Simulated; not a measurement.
# O_i (void) in GaN (P6_3mc), charge −2, part 2 of 2

Aim: the structure, spin and electronic states of O_i (void) in GaN (P6_3mc) with charge −2. The model is a cell of 72 host atoms with 1 O put in.

Plane-wave PAW DFT, r2SCAN; relaxation and single points of a defect supercell at fixed charge in a uniform background.

So far: The structure; Relaxation, r2SCAN.

## 2. Relaxation, r2SCAN (continued)

Level of this step: plane-wave PAW DFT, r2SCAN; relaxation of all atoms of a defect supercell at fixed charge in a uniform background; PAW set soft_1.

Relaxation path:

```csv
step,energy less that of the first step (eV),largest force component (eV/Å)
1,0.0000,5.2078
2,-4.5843,1.8746
3,-5.3498,1.2901
4,-5.4715,0.6590
5,-5.4534,0.4703
6,-5.5231,0.1520
7,-5.5301,0.0224
8,-5.5298,0.0216
9,-5.5302,0.0084
```

Relaxation steps 5, 8 were tried and not accepted.

The atoms that moved most (Å, from the sites as typed, ahead of the random displacement, the mean shift of all atoms taken out):

```csv
atom,dx,dy,dz,length
O73,0.001,-0.001,-0.196,0.196
N36,-0.119,-0.071,0.129,0.189
N68,0.001,0.138,0.128,0.188
N60,0.122,-0.070,0.122,0.186
N71,0.102,0.061,-0.121,0.169
N39,-0.001,-0.118,-0.121,0.169
N47,-0.104,0.059,-0.115,0.166
Ga70,-0.002,-0.112,0.038,0.119
```

The largest force component ends at 0.0084 eV/Å, within the tolerance of 0.02 eV/Å. The energy fell by 5.53 eV, counted from the randomly displaced start.

Neighbours of O73 at the end:

```csv
atom,distance (Å)
Ga62,1.878
Ga70,1.879
Ga38,1.879
N60,2.364
N68,2.366
N36,2.367
N47,2.487
N39,2.489
N71,2.489
Ga33,2.516
Ga65,2.516
Ga41,2.521
```

## 3. Single point

The relaxed structure is kept and the sampling changed to a 2×2×2 shifted mesh. This run also reports how far each state near the gap is spread.

The sampling is now a 2×2×2 shifted mesh.

qm2.point/input.yaml reads:

```yaml
crystal:
  checkpoint: "../qm2.relax.run"
  host: checkpoint
total_charge: -2
basis:
  ecutwfc: 500
  xc_grid: 2
hamiltonian:
  xc: r2scan
  pseudopotentials: { kind: paw, paw: { folder: soft_1 } }
kpoints:
  mp_grid: { grid: [2, 2, 2], shift: [0.5, 0.5, 0.5] }
scf:
  occupations: { method: fermi_dirac, width: 0.01 }
  max_iter: 100
output:
  forces: true
  eigenvalues: true
  charged_corrections:
    epsilon: [5.83, 5.83, 6.02]
    static_epsilon: [10.1, 10.1, 11.19]
    defect_position: [0.666667, 0.666667, 0.09375]
  eigenstates: { localisation: true }
  populations: true
  band_densities: [{ bands: [v1, v1] }, { bands: [c1, c1] }]
  write_density: true
  write_potential: true
  volumetric_format: npy
checkpoint:
  read: "../qm2.relax.run"
  write: "../qm2.point.run"
  compress: false
  write_wavefunctions: false
  write_every: 100000
```

On the command line:

```sh
$ dft run input.yaml --threads 4 --pin off --max-ram 15073MiB --backend cpu --events-out ev --progress --plain --runs-dir out
```

Numbers of over 12 decimals in the logs are rounded to 6 here.

What it wrote:

```text
[...]
crystal.checkpoint: the structure is that of <dir>, a `relax` run, at its step 9: its result, under r2scan at a charge of -2 e; 73 atoms read, 0 with a starting moment; crystal.structure_sha256 for this input is
[...]
Crystal: 73 atoms, lattice volume = 818.845 Å³
Basis set: ecut = 500 eV, 20899 PW (Γ), exchange–correlation on 144×144×160 points (8 copies of the dense FFT grid, shifted against one another)
Bands: 401, of which v1, the nominal top of the filled ones, is band 328 counted from 1 (327 counted from 0)
Symmetry: 1 space group operations
[...]
k-points: 4 of 8 (time reversal used)
[...]
Stability of the state it starts from, as read at its close in the unpolarized treatment: not read negative (Ritz values of 1 − χ₀K, real part plus size of imaginary part, from 0.98 to 1.3, by its mixing steps under no symmetry)
[...]
SCF iter   7: F=-150891.462711 eV  HF=-150891.462711 eV  |F-HF|=9.02e-10  |Δ(HF+E_count)|=   2.00e-7  Δρ=3.63e-6  dr2=7.26e-8  dr2_τ=6.55e-9  ethr=1.52e-11  ⟨swp⟩=6.0  Hψ=9796  notcnv=0
SCF 1 converged in 7 iterations: F = -150891.462711 eV  dr2 = 7.26e-8
[...]
SCF converged after 7 iterations
Free energy (F): -150891.462711 eV
[...]
Internal energy: -150891.462711 eV  (E = F + TS)
E sigma→0 (E₀):  -150891.462711 eV
Fermi energy:    11.551443 eV
[...]
--- Forces (eV/Å), atoms counted from 1 ---
  atom   1  Ga    -0.01384152     0.00724657     0.00508851
  atom   2  Ga     0.00386764    -0.00498772    -0.00003470
  [... 30 atoms left out ...]
  atom  33  Ga    -0.00076556    -0.01560840     0.00938868
  [... 2 atoms left out ...]
  atom  36  N      0.02930126     0.04888025    -0.02006608
  [... 1 atom left out ...]
  atom  38  Ga    -0.00992042    -0.01683372    -0.00289988
  [... 2 atoms left out ...]
  atom  41  Ga     0.00035166     0.00031934    -0.01499095
  [... 18 atoms left out ...]
  atom  60  N      0.00802694    -0.00857765     0.02686883
  [... 1 atom left out ...]
  atom  62  Ga     0.03136437    -0.02146738     0.02179223
  [... 2 atoms left out ...]
  atom  65  Ga     0.00818790     0.00723252     0.00958800
  [... 2 atoms left out ...]
  atom  68  N     -0.02388247    -0.02908632    -0.01083931
  [... 1 atom left out ...]
  atom  70  Ga     0.00313949     0.01834881    -0.00425220
  [... 2 atoms left out ...]
  atom  73  O     -0.01281035     0.00055431    -0.00168317
  max |Σ_I F_I| component: 4.70e-3 eV/Å
[...]
F Makov-Payne    = n/a  (the rows are of the electrons' constant alone; dft place-levels tells what screens the charge)
[...]
--- Band table (eV) ---
[...]
[... further k-points left out ...]
--- Löwdin populations: 73 sites ---
  site symbol       q [e]
     0     Ga     12.1677
     1     Ga     12.1677
  [... 30 atoms left out ...]
    32     Ga     12.1536
  [... 2 atoms left out ...]
    35      N      5.8235
  [... 1 atom left out ...]
    37     Ga     12.1191
  [... 2 atoms left out ...]
    40     Ga     12.1540
  [... 18 atoms left out ...]
    59      N      5.8233
  [... 1 atom left out ...]
    61     Ga     12.1194
  [... 2 atoms left out ...]
    64     Ga     12.1537
  [... 2 atoms left out ...]
    67      N      5.8235
  [... 1 atom left out ...]
    69     Ga     12.1190
  [... 2 atoms left out ...]
    72      O      6.8010
  spilling = 0.001864 (of n_electrons = 656.000000)
--- Band densities, each state counted as filled ---
  window                                       electrons  max residual (eV)  cut levels
  bands: [v1, v1]                               2.000000            8.9e-10           0
  bands: [c1, c1]                               2.000000             2.4e-5           0
```

Run time: 3.6 min. Hardware: 4 threads of Arm Neoverse V1, shared host; peak memory 7.2 GiB.

In the SCF lines HF is the Harris–Foulkes energy and dr2 the Hartree energy of the density residual, in eV; the loop may stop once dr2 is under the threshold and the program's other checks hold. Hψ counts applications of the Hamiltonian.

Under r2SCAN at a 2×2×2 shifted mesh the largest force component on this structure is 0.05 eV/Å.

From eigenstates.tsv, first k-point; energies on the run's zero. The participation number counts the atoms that a state is spread over, of 73; bands count from 0.

```csv
spin,band,energy (eV),occupation,participation,largest share on,share
both,322,9.066,2.00,40.6,N68,0.04
both,323,9.267,2.00,40.1,N68,0.05
both,324,9.334,2.00,34.4,N39,0.07
both,325,10.002,2.00,6.5,O73,0.35
both,326,10.127,2.00,6.4,O73,0.34
both,327,10.286,2.00,4.8,O73,0.43
both,328,13.440,0.00,68.2,N3,0.02
both,329,14.196,0.00,58.9,N19,0.03
both,330,14.276,0.00,60.4,N67,0.03
both,331,14.478,0.00,60.1,Ga2,0.03
both,332,14.535,0.00,63.6,Ga29,0.03
```

Under r2SCAN at the first k-point of a 2×2×2 shifted mesh, the highest filled state is spread over 5 of 73 atoms, and the lowest empty one, 3.15 eV above it, is spread over 68 of 73 atoms.

Löwdin populations of the atoms near the centre, and their excess over far atoms of the same element, which can also hold differences between inequivalent host sites (the log counts sites from 0):

```csv
atom,distance from the centre (Å),electrons,excess
O73,0.20,6.801,-
Ga62,1.96,12.119,-0.049
Ga70,1.97,12.119,-0.049
Ga38,1.97,12.119,-0.049
N60,2.25,5.823,-0.013
N68,2.26,5.823,-0.013
N36,2.26,5.824,-0.013
Ga65,2.38,12.154,-0.014
```

Smooth density of the highest filled band in the ac plane at fractional y = 0.667, through the centre, with atoms of O within 0.45 Å of it.

Values in units of 1e-1 Å⁻³, 13 rows by 16 columns, each cell a mean:
```
0.0 0.0 0.0 0.0 0.0 0.0 0.0 0.0 0.1 0.0 0.3 0.2 0.0 0.1 0.0 0.0
0.0 0.0 0.0 0.0 0.0 0.0 0.0 0.0 0.0 0.0 0.0 0.0 0.0 0.0 0.0 0.0
0.0 0.0 0.0 0.0 0.0 0.0 0.0 0.0 0.0 0.0 0.0 0.0 0.0 0.0 0.0 0.0
0.0 0.0 0.0 0.0 0.0 0.0 0.0 0.0 0.0 0.0 0.0 0.0 0.0 0.0 0.0 0.0
0.0 0.0 0.0 0.0 0.0 0.0 0.0 0.0 0.0 0.0 0.0 0.0 0.0 0.0 0.0 0.0
0.0 0.0 0.0 0.0 0.0 0.0 0.0 0.0 0.0 0.0 0.0 0.0 0.0 0.0 0.0 0.0
0.0 0.0 0.0 0.0 0.0 0.0 0.0 0.0 0.0 0.0 0.0 0.0 0.0 0.0 0.0 0.0
0.0 0.0 0.0 0.0 0.0 0.0 0.0 0.0 0.0 0.0 0.0 0.0 0.0 0.0 0.0 0.0
0.0 0.0 0.0 0.0 0.0 0.0 0.0 0.0 0.0 0.0 0.0 0.0 0.0 0.0 0.0 0.0
0.0 0.0 0.0 0.0 0.0 0.0 0.0 0.0 0.0 0.0 0.0 0.0 0.0 0.0 0.0 0.0
0.0 0.0 0.0 0.0 0.0 0.0 0.0 0.0 0.0 0.1 0.6 0.4 0.0 0.0 0.0 0.0
0.0 0.0 0.0 0.0 0.0 0.0 0.0 0.0 0.0 0.5 7.2 4.1 0.2 0.0 0.0 0.0
0.0 0.0 0.0 0.0 0.0 0.0 0.0 0.0 0.0 0.5 6.0 3.0 0.1 0.0 0.0 0.0
```
Columns run along a (9.5 Å), rows up along c (10.4 Å). Atoms in or near the plane, at fractional coordinates: O at (0.67, 0.07).

Smooth density of the lowest empty band in the ac plane at fractional y = 0.667, through the centre, with atoms of O within 0.45 Å of it.

Ten even steps from '0' (0.06 × 1e-3 Å⁻³) to '9' (5.89 × 1e-3 Å⁻³), each cell a mean:
```
211111122211110000000001122
110010011100010000000000001
110000011110000011110000011
332212233221111222222111122
444333344443222334443322234
543211234443212234443211234
331011123332111123332111123
221011012221011012221011012
332111123321000112221000012
554333445543211234433211234
666655677654323455554323456
665433566653212345543212345
332111134321011123321110123
211011012210011012221110012
221000112211000122221100012
332211233322111233432211223
444333344433222344444322233
343322233332211233333211223
221111112221100011111001112
111011011111000000000000011
221111112221100001100000112
333333333333210015720012333
455444555444321016930023444
443323344433210001200012344
```
Columns run along a (9.5 Å), rows up along c (10.4 Å). Atoms in or near the plane, at fractional coordinates: O at (0.67, 0.07).

Valence density in the ac plane at fractional y = 0.667, through the centre, with atoms of O within 0.45 Å of it. It is the smooth field of the valence electrons, not physical close to the nuclei.

Ten steps, logarithmic in the rise over the least value, from '0' (0.0 e/Å³) to '9' (6.6 e/Å³), each cell a mean:
```
013454321012444333333444321
012444320012444311112344321
001333210012333210001233210
001222100001222100001222210
001233210001232210001222210
012344320012344310012344310
013455321013454321012454321
012444320012454320012454321
001333210002333210002333210
001222100001222100001222110
001233210001232210001232210
012344320012344310012344310
013454321013454321013454321
012444320012444320012444320
001333210001333210002333210
001222100001222100001222100
001232210001233210001233210
012344310012344311012344321
013455321013454321112455421
012444320012444323332344321
001333210001232346753233210
001222100001222469985322100
001232210001233479985332210
012344310012344456764444310
```
Columns run along a (9.5 Å), rows up along c (10.4 Å). Atoms in or near the plane, at fractional coordinates: O at (0.67, 0.07).

From the caveats of place-levels on the r2SCAN run of this state at a 2×2×2 shifted mesh, each cut to its opening words:

- charge −2: it parts from the run at its places by a charge that spreads by about 2 Å along one vector (1.4 Å or more is wide), by its potential at epsilon [5.83, 5.83, [...]
- charge −2: its displacements don't fall off away from the defect: farther atoms stand 0.039 Å off the host's places

## 4. What came out

```yaml
charge: −2
total_moment: none, the run has no spin polarisation
energy_gained_in_the_first_finished_relaxation_of_this_state_as_set_up: 5.53 eV, from the start as set up
largest_displacement_from_the_places_given_at_the_start: 0.20 Å
neighbours_of_o73: Ga 1.88, Ga 1.88, Ga 1.88, N 2.36, N 2.37, N 2.37 Å
highest_filled_state_at_the_first_k_point: spread over 5 of 73 atoms
lowest_empty_state_at_the_first_k_point: 3.15 eV above it, spread over 68 of 73 atoms
```

What this shows: At charge −2 the cell relaxes by 5.53 eV from its start (a figure that depends in part on that start) in its first finished relaxation; after the last one (r2SCAN) atoms stand up to 0.20 Å from the places given at the start; at the first k-point the highest filled state is spread over 5 of 73 atoms and the lowest empty one lies 3.15 eV above it. place-levels (r2SCAN) holds charge −2 at 0 μB, and puts (−1/−2) at 1.42 eV (no change of the lowest state) above the valence top, with a gap of 2.35 eV. The energy fell by 5.530 eV from the randomly displaced start; against the sites as typed, O73 ends farthest off, by 0.20 Å, once the mean shift is taken out. Against a neutral run at the same places, place-levels reads the difference in charge as wide (2.03 Å where it is widest against the cell, wide from 1.43 Å); the carrier so read can be that of either run. Limits: r2SCAN makes the gap too small and tends to spread out bound carriers.

[Logs are printed without paths, hosts, clocks, repeated set-up lines and the standing remarks that a program may print on its own settings, such as how far it seeks lower states.]

[Hosts, paths, dates, database ids (printed as entryN), source tags and the programs' standing remarks are cut or masked in the printed files.]

[A defect's name tells the site on which it was built; relaxed atoms can leave that site.]

[For some hosts the program warned that the k-mesh of the response run may be too coarse for force constants and the static dielectric constant; such warnings are not shown here.]
